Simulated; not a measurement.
# Collinear magnetic orders of Gd2Ti2O7

Aim: find out whether Gd2Ti2O7 carries moments, and which collinear order costs least.

Program: an electronic-structure code. Level of theory: PBEsol with U = 6 eV on Gd f and U = 3 eV on Ti d; plane-wave spin-polarised DFT, collinear, default PAW files, self-consistent single point. Results are calculated unless marked as measured.

**1. Set-up**

The structure is cubic, space group Fd-3m (No. 227). Conventional cell: a = 10.187 Å, b = 10.187 Å, c = 10.187 Å, α = 90.00°, β = 90.00°, γ = 90.00°. Nearest to Gd lie 8 O at 2.21 to 2.51 Å. Nearest to Ti lie 6 O at 1.97 Å. O has 4 Gd at 2.21 Å nearest. Nearest to O lie 2 Ti at 1.97 Å and 2 Gd at 2.51 Å. Farther neighbours and most contacts between anions are not listed.

**2. Run 1 (ferro ++++++++)**

The first start has every moment pointing the same way.

The input, input.yaml:

```yaml
crystal:
  lattice:
    - [0.0, 5.09341115, 5.09341115]
    - [5.09341115, 0.0, 5.09341115]
    - [5.09341115, 5.09341115, 0.0]
  atoms:
    - { symbol: Gd, position: [0.125, 0.125, 0.625], spin: 7.0 }
    - { symbol: Gd, position: [0.125, 0.625, 0.125], spin: 7.0 }
    - { symbol: Gd, position: [0.625, 0.125, 0.125], spin: 7.0 }
    - { symbol: Gd, position: [0.125, 0.125, 0.125], spin: 7.0 }
    - { symbol: Ti, position: [0.625, 0.625, 0.125], spin: 1.0 }
    - { symbol: Ti, position: [0.625, 0.125, 0.625], spin: 1.0 }
    - { symbol: Ti, position: [0.125, 0.625, 0.625], spin: 1.0 }
    - { symbol: Ti, position: [0.625, 0.625, 0.625], spin: 1.0 }
    - { symbol: O, position: [0.25, 0.25, 0.25] }
    - { symbol: O, position: [0.0, 0.0, 0.0] }
    - { symbol: O, position: [0.54713289, 0.95286711, 0.54713289] }
    - { symbol: O, position: [0.29713289, 0.70286711, 0.29713289] }
    - { symbol: O, position: [0.54713289, 0.54713289, 0.95286711] }
    - { symbol: O, position: [0.95286711, 0.54713289, 0.54713289] }
    - { symbol: O, position: [0.54713289, 0.95286711, 0.95286711] }
    - { symbol: O, position: [0.95286711, 0.95286711, 0.54713289] }
    - { symbol: O, position: [0.95286711, 0.54713289, 0.95286711] }
    - { symbol: O, position: [0.70286711, 0.29713289, 0.29713289] }
    - { symbol: O, position: [0.29713289, 0.70286711, 0.70286711] }
    - { symbol: O, position: [0.70286711, 0.29713289, 0.70286711] }
    - { symbol: O, position: [0.29713289, 0.29713289, 0.70286711] }
    - { symbol: O, position: [0.70286711, 0.70286711, 0.29713289] }
magnetization:
  spin_polarized: true
kpoints:
  mp_grid: { grid: [4, 4, 4] }
hamiltonian:
  xc: pbesol
  hubbard:
    sites:
      - { species: Gd, l: f, u_eff: 6.0 }
      - { species: Ti, l: d, u_eff: 3.0 }
    projectors: ortho-atomic
scf:
  occupations: { method: fermi_dirac, width: 0.1 }
checkpoint:
  write: ground.run
  compress: false
  write_wavefunctions: false
  write_every: 100000
```

The run is started by

```sh
> dft run input.yaml --threads 32 --pin off --max-ram 92160MiB --backend cuda --events-out ev --progress --plain --runs-dir out --max-vram 78GiB
```

Numbers of over 12 decimals in the logs are rounded to 6 here.

Log:

```text
Engine: dft, aarch64-unknown-linux-gnu
Pseudopotentials: kind: paw
Pseudopotential: Gd, paw, valence charge 18, recommended cutoff 420 eV (normal), Gd.paw
Pseudopotential: Ti, paw, valence charge 12, recommended cutoff 420 eV (normal), Ti.paw
Pseudopotential: O, paw, valence charge 6, recommended cutoff 420 eV (normal), O.paw
Functional definition: PBEsol
  exchange = pbesol_x
  correlation = pbesol_c
device memory: the entry about to start is reckoned to put 15.2 GiB on a device that reports 163.8 GiB free (of which the cap on the GPU budget leaves the run 78.0 GiB)
GPU FFT provider: cuFFT
GPU libraries: cuBLAS 13.8.1, cuFFT 12.4.0, cuSOLVER 12.3.2
GPU matrix products: emulated (plane waves: as basis.precision tells), large ones in fixed point in workspaces of 1.00 GiB
Crystal: 22 atoms, lattice volume = 264.275 Å³
Basis set: ecut = 420 eV, 5065 PW (Γ)
Bands: 142, of which v1, the nominal top of the filled ones, is band 102 counted from 1 (101 counted from 0)
Symmetry: 48 space group operations
Space group: Fd-3m (ITA 227), of the structure as read, at distance tolerance 6.4e-5 Å
Magnetic group: BNS 227.128 (UNI 1630), of the structure as read, at distance tolerance 6.4e-5 Å
k-points: 8 of 64
Non-local potential: Gd, projectors of the file, l = 0: 3, l = 1: 2, l = 2: 2, l = 3: 3
Non-local potential: Ti, projectors of the file, l = 0: 3, l = 1: 2, l = 2: 3, l = 3: 1
Non-local potential: O, projectors of the file, l = 0: 2, l = 1: 2, l = 2: 1
PAW form: soft (Blöchl's): semilocal exchange-correlation on the pseudo side does not see the compensation charge
PAW frozen core: Gd, regenerated for the run's functional, and the local potential with it (the file was generated under x = pbe(κ = 0.804, μ = 0.219515), c = pbe(β = 0.066725))
PAW frozen core: Ti, regenerated for the run's functional, and the local potential with it (the file was generated under x = pbe(κ = 0.804, μ = 0.219515), c = pbe(β = 0.066725))
PAW frozen core: O, regenerated for the run's functional, and the local potential with it (the file was generated under x = pbe(κ = 0.804, μ = 0.219515), c = pbe(β = 0.066725))
PAW one-centre angular grid: Gd, 590 points (default); XC on 64 Gauss nodes
PAW one-centre angular grid: Ti, 590 points (default); XC on 64 Gauss nodes
PAW one-centre angular grid: O, 110 points (default); XC on 64 Gauss nodes
Initial density: superposition of atomic densities (chi_scale 0.1, normalization cell, long waves kept (reshape's long-wave potential 0.14 eV rms))
Starting moments: Σ|m| = 32 μB on 8 of 22 sites
Initial wavefunctions: pseudopotential atomic-orbital guess
GPU buffer pool allocated for 125000 grid points (all kernels)
GPU transforms: local potential and band sums: pruned to the plane-wave sphere, on 50×50×50
Functional: x = pbesol(κ = 0.804, μ = 0.123457), c = pbesol(β = 0.046)
SCF iter   1: F=—  HF=-54691.050935 eV  |F-HF|=—  |Δ(HF+E_count)|=         —  Δρ=6.54e-2 (↑6.54e-2 ↓3.34e-2)  dr2=3.49e1  dr2_m=2.69e0  M=27.953 μB ∫|m|=28.663 μB  β_m=0.30  ethr=3.10e-3  ⟨swp⟩=5.7  Hψ=8796  notcnv=0
Mixer restart at iter 1: flushing history
preconditioner: auto → Resta (q_TF=auto, 2.613 Å⁻¹)  ε∞=6.3  [insulator: Δε(μ)=0.794 eV  Ē_g=12.708 eV  σ=0.100 eV  W_gap=0.94  n_scr=64 (ndim 8)  ℏωp=29.3 eV  f_vac=0.000  D(μ)=0.75/eV (n_scr^D=0)  ε∞_Penn≈6.3]
spin=Collinear: Resta preconditioning applied to the charge; magnetization (m = ρ↑ − ρ↓) channel mixes plain (no charge-response kernel on spin).
SCF iter   2: F=—  HF=-54686.643909 eV  |F-HF|=—  |Δ(HF+E_count)|=    4.41e0  Δρ=4.10e-2 (↑4.10e-2 ↓2.77e-2)  dr2=1.25e1  dr2_m=1.53e0  M=27.999 μB ∫|m|=28.870 μB  β_m=0.52  ethr=3.10e-3  ⟨swp⟩=3.1  Hψ=4421  notcnv=0  defer=263
SCF iter   3: F=—  HF=-54686.280898 eV  |F-HF|=—  |Δ(HF+E_count)|=   3.63e-1  Δρ=1.49e-2 (↑1.16e-2 ↓1.49e-2)  dr2=1.19e0  dr2_m=1.86e-1  M=28.000 μB ∫|m|=28.780 μB  β_m=0.61  ethr=3.10e-3  ⟨swp⟩=3.6  Hψ=4488  notcnv=0  defer=214
SCF iter   4: F=—  HF=-54686.581219 eV  |F-HF|=—  |Δ(HF+E_count)|=   3.00e-1  Δρ=6.98e-3 (↑6.98e-3 ↓5.55e-3)  dr2=3.87e-1  dr2_m=1.85e-2  M=28.000 μB ∫|m|=28.583 μB  β_m=0.63  ethr=5.81e-4  ⟨swp⟩=4.5  Hψ=5326  notcnv=0  defer=110
SCF iter   5: F=—  HF=-54686.637820 eV  |F-HF|=—  |Δ(HF+E_count)|=   5.66e-2  Δρ=3.30e-3 (↑2.50e-3 ↓3.30e-3)  dr2=7.90e-2  dr2_m=3.60e-3  M=28.000 μB ∫|m|=28.460 μB  β_m=0.66  ethr=1.90e-4  ⟨swp⟩=2.1  Hψ=3896  notcnv=0  defer=110
SCF iter   6: F=—  HF=-54686.634110 eV  |F-HF|=—  |Δ(HF+E_count)|=   3.71e-3  Δρ=1.37e-3 (↑1.37e-3 ↓8.04e-4)  dr2=1.12e-2  dr2_m=5.74e-4  M=28.000 μB ∫|m|=28.422 μB  β_m=0.76  ethr=3.87e-5  ⟨swp⟩=2.2  Hψ=3136  notcnv=0  defer=110
SCF iter   7: F=—  HF=-54686.636268 eV  |F-HF|=—  |Δ(HF+E_count)|=   2.16e-3  Δρ=3.81e-4 (↑3.81e-4 ↓3.56e-4)  dr2=1.50e-3  dr2_m=4.60e-5  M=28.000 μB ∫|m|=28.406 μB  β_m=0.80  ethr=5.50e-6  ⟨swp⟩=2.1  Hψ=3572  notcnv=0  defer=110
SCF iter   8: F=—  HF=-54686.636709 eV  |F-HF|=—  |Δ(HF+E_count)|=   4.41e-4  Δρ=2.21e-4 (↑2.10e-4 ↓2.21e-4)  dr2=3.74e-4  dr2_m=5.05e-6  M=28.000 μB ∫|m|=28.404 μB  β_m=0.77  ethr=7.33e-7  ⟨swp⟩=2.0  Hψ=3791  notcnv=0  defer=110
SCF iter   9: F=—  HF=-54686.636776 eV  |F-HF|=—  |Δ(HF+E_count)|=   6.66e-5  Δρ=6.21e-5 (↑4.01e-5 ↓6.21e-5)  dr2=3.17e-5  dr2_m=7.54e-7  M=28.000 μB ∫|m|=28.403 μB  β_m=0.88  ethr=1.83e-7  ⟨swp⟩=2.0  Hψ=3560  notcnv=0  defer=110
SCF iter  10: F=—  HF=-54686.636777 eV  |F-HF|=—  |Δ(HF+E_count)|=   4.54e-7  Δρ=1.79e-5 (↑1.79e-5 ↓8.45e-6)  dr2=9.70e-7  dr2_m=1.37e-7  M=28.000 μB ∫|m|=28.402 μB  β_m=0.90  ethr=1.55e-8  ⟨swp⟩=2.0  Hψ=3781  notcnv=0  defer=110
SCF iter  11: F=—  HF=-54686.636777 eV  |F-HF|=—  |Δ(HF+E_count)|=   2.56e-7  Δρ=5.34e-6 (↑5.02e-6 ↓5.34e-6)  dr2=2.06e-7  dr2_m=1.65e-8  M=28.000 μB ∫|m|=28.402 μB  β_m=0.82  ethr=4.76e-10  ⟨swp⟩=2.2  Hψ=3887  notcnv=0  defer=110
SCF iter  12: F=-54686.636777 eV  HF=-54686.636777 eV  |F-HF|=3.94e-9  |Δ(HF+E_count)|=   4.27e-8  Δρ=2.14e-6 (↑1.79e-6 ↓2.14e-6)  dr2=2.87e-8  dr2_m=3.43e-9  M=28.000 μB ∫|m|=28.402 μB  ethr=4.90e-11  ⟨swp⟩=1.9  Hψ=6643  notcnv=0
SCF 1 converged in 12 iterations: F = -54686.636777 eV  dr2 = 2.87e-8
  greatest PAW one-centre occupation: 0.999 electrons in one spin orbital (limit 2), on the Ti atom at site 7 (counted from 0), in its partial waves of l = 0
SCF converged after 12 iterations
Magnetization: 28.0000 μB (116.0000 up, 88.0000 down)
Absolute magnetization: 28.4037 μB (∫|ρ↑−ρ↓|, with the PAW one-centre terms)
Spin contamination: 0.0295 ħ² per cell (⟨S²⟩ above its minimum at these occupations)
Per-site moments (μB) at R_I (Å): [(6.814288, 0.909774), (6.814288, 0.909774), (6.814288, 0.909774), (6.814288, 0.909774), (-0.00150553, 0.811698), (-0.00150553, 0.811698), (-0.00150553, 0.811698), (-0.00150553, 0.811698), (-0.029756, 0.909774), (-0.029756, 0.909774), (-0.0089154, 0.811698), (-0.0089154, 0.811698), (-0.0089154, 0.811698), (-0.0089154, 0.811698), (-0.0089154, 0.811698), (-0.0089154, 0.811698), (-0.0089154, 0.811698), (-0.0089154, 0.811698), (-0.0089154, 0.811698), (-0.0089154, 0.811698), (-0.0089154, 0.811698), (-0.0089154, 0.811698)]
Free energy (F): -54686.636777 eV
Harris-Foulkes:  -54686.636777 eV  (|F-HF|=3.94e-9)
Internal energy: -54686.636776 eV  (E = F + TS)
E sigma→0 (E₀):  -54686.636777 eV
Entropy (-TS):   -0.000000 eV (-0.000 meV/atom)
Fermi energy:    12.290478 eV
--- Per-component energies (eV) ---
  E_band       = -659.411609
  E_kinetic    = 5160.910531
  E_local      = -14971.982504  (includes V_loc(G=0)·N_el)
  E_nonlocal   = 1840.192626
  E_hartree    = 5894.454862
  E_xc         = -2349.679787
  E_vxc        = -2825.965289  (∫ρ·V_xc dr)
  E_hubbard    = 10.666898  (on-site DFT+U / exact-exchange correction)
  E_vhub       = -76.336142  (the Hubbard potential's part of the band-sum identity)
  E_paw        = -31590.489218  (= ΣΔE_a)
  E_vpaw       = -1575.166927  (= ΣTr[D̂ρ^β])
  E_aug_tail   = 0.035650  (compensation charges beyond the density's cutoff)
  E_ewald      = -18684.442085
  E_core_change = 3.696251  (= ΣΔE_core)
  E_smearing   = -0.000000  (= −TS)
  E_closure    = 0.000000  (closes the sum)
  Σ components = -54686.636777   (vs F -54686.636777, Δ=0.00e0)
Occupation matrices written to <dir>
```

The job ended after 2.8 s (1 × NVIDIA GB200 with 32 threads of Arm Neoverse V2, shared host; peak memory 1.2 GiB; 15 s of CPU time).

Reading the cycles: dr2 is the Hartree energy of the density residual (eV), the measure of convergence; HF is the Harris–Foulkes estimate of the energy, which meets the free energy F at convergence.

Site moment by atom:

```
atom  site moment (μB)
 Gd1              6.81
 Gd2              6.81
 Gd3              6.81
 Gd4              6.81
 Ti5              0.00
 Ti6              0.00
 Ti7              0.00
 Ti8              0.00
  O9             -0.03
 O10             -0.03
 O11             -0.01
 O12             -0.01
 O13             -0.01
 O14             -0.01
 O15             -0.01
 O16             -0.01
 O17             -0.01
 O18             -0.01
 O19             -0.01
 O20             -0.01
 O21             -0.01
 O22             -0.01
```

The run ends ferromagnetic, with moments up to 6.81 μB; some typed moments fell under 0.15 μB.

(Part 1 of 4 ends here.)

[Logs and program files are shortened in this print: banners, set-up blocks, solver, clock and traceback lines can be left out without a mark of their own.]

[Logs are printed without paths, hosts, clocks, repeated set-up lines and the standing remarks that a program may print on its own settings, such as how far it seeks lower states.]

[Hosts, paths, dates, database ids (printed as entryN), source tags and the programs' standing remarks are cut or masked in the printed files.]

[Where a cell is said to come from a database of computed structures, the database is the Materials Project.]
